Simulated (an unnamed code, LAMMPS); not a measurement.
## Glassy CaAl2SiO6 (130 atoms): a reference run and its variants

Density of this cell: 2.90 g/cm³. The cell holds 130 atoms: 26 Al, 13 Ca, 78 O and 13 Si. Its edges and angles: a = 11.756 Å, b = 11.756 Å, c = 11.756 Å, α = 90.0°, β = 90.0°, γ = 90.0°. 130 atoms (26 Al, 13 Ca, 78 O, 13 Si) placed at random at 2.9 g/cm³, melted at 4500 K for 20 ps at fixed volume with the Morse and Coulomb pair potential with partial charges (Pedone, Malavasi, Menziani, Cormack and Segre, J. Phys. Chem. B 110, 11780 (2006)). Quenched from 4500 K to 300 K at 20 K/ps and fixed volume, held 5 ps.

Geometry: as in the input.

Reference run: Kohn-Sham DFT, PBE, PAW (set soft_2), plane waves (unnamed code), cutoff 420 eV, Γ point, fixed occupations.

| Item | Value |
| --- | --- |
| r.m.s. force component | 1.079 eV/Å |
| pressure | 6.895 GPa |
| gap (highest filled to lowest empty level) | 3.391 eV |
| SCF cycles | 9 |
| time | 4.3 s on 1 × NVIDIA H100 80GB HBM3 with 5 threads of AMD EPYC 7R13 (Zen 3), shared host |

Q: Estimate how much each variant changes the results, and its time and memory.
- functional HSE06
- functional r2SCAN (500 eV)
- functional LDA
- functional PBE0
- functional PBEsol
- functional B3LYP

Each row is set against the plane-wave reference (Kohn-Sham DFT, PBE, PAW (set soft_2), plane waves; r.m.s. force component 1.08 eV/Å). Times are for 1 × NVIDIA H100 80GB HBM3 with 5 threads of AMD EPYC 7R13 (Zen 3), shared host. The reference's time includes grids, which some other runs skip.

| run | Δ force, r.m.s. (meV/Å) | share of r.m.s. force (%) | Δ pressure (GPa) | Δ gap (eV) | cycles | time | host memory (GiB) | planned on the GPU (GiB) |
| --- | --- | --- | --- | --- | --- | --- | --- | --- |
| reference | - | - | - | - | 9 | 4.3 s | 1.2 | 4.9 |
| functional HSE06 | 152 | 14.1 | -4.54 | 1.58 | 16 | 68 s | 5.1 | 5.6 |
| functional r2SCAN (500 eV) | 124 | 11.5 | -4.54 | 0.544 | 10 | 5.7 s | 1.5 | 5.8 |
| functional LDA | 135 | 12.5 | -8.04 | -0.168 | 11 | 5.9 s | 1.2 | 4.9 |
| functional PBE0 | 154 | 14.3 | -4.64 | 2.34 | 17 | 48 s | 5.1 | 5.6 |
| functional PBEsol | 42.2 | 3.91 | -3.42 | -0.0806 | 10 | 6.7 s | 1.2 | 4.9 |
| functional B3LYP | 154 | 14.3 | -2.56 | 1.94 | 18 | 63 s | 5.1 | 5.6 |

Among the changes of functional, dispersion, potentials or spin set against this reference, functional B3LYP moves the forces most, by 154 meV/Å r.m.s. (14 %). The gap changes by +1.58 eV with HSE06. 

[Hosts, paths, dates, database ids (printed as entryN), source tags and the programs' standing remarks are cut or masked in the printed files.]
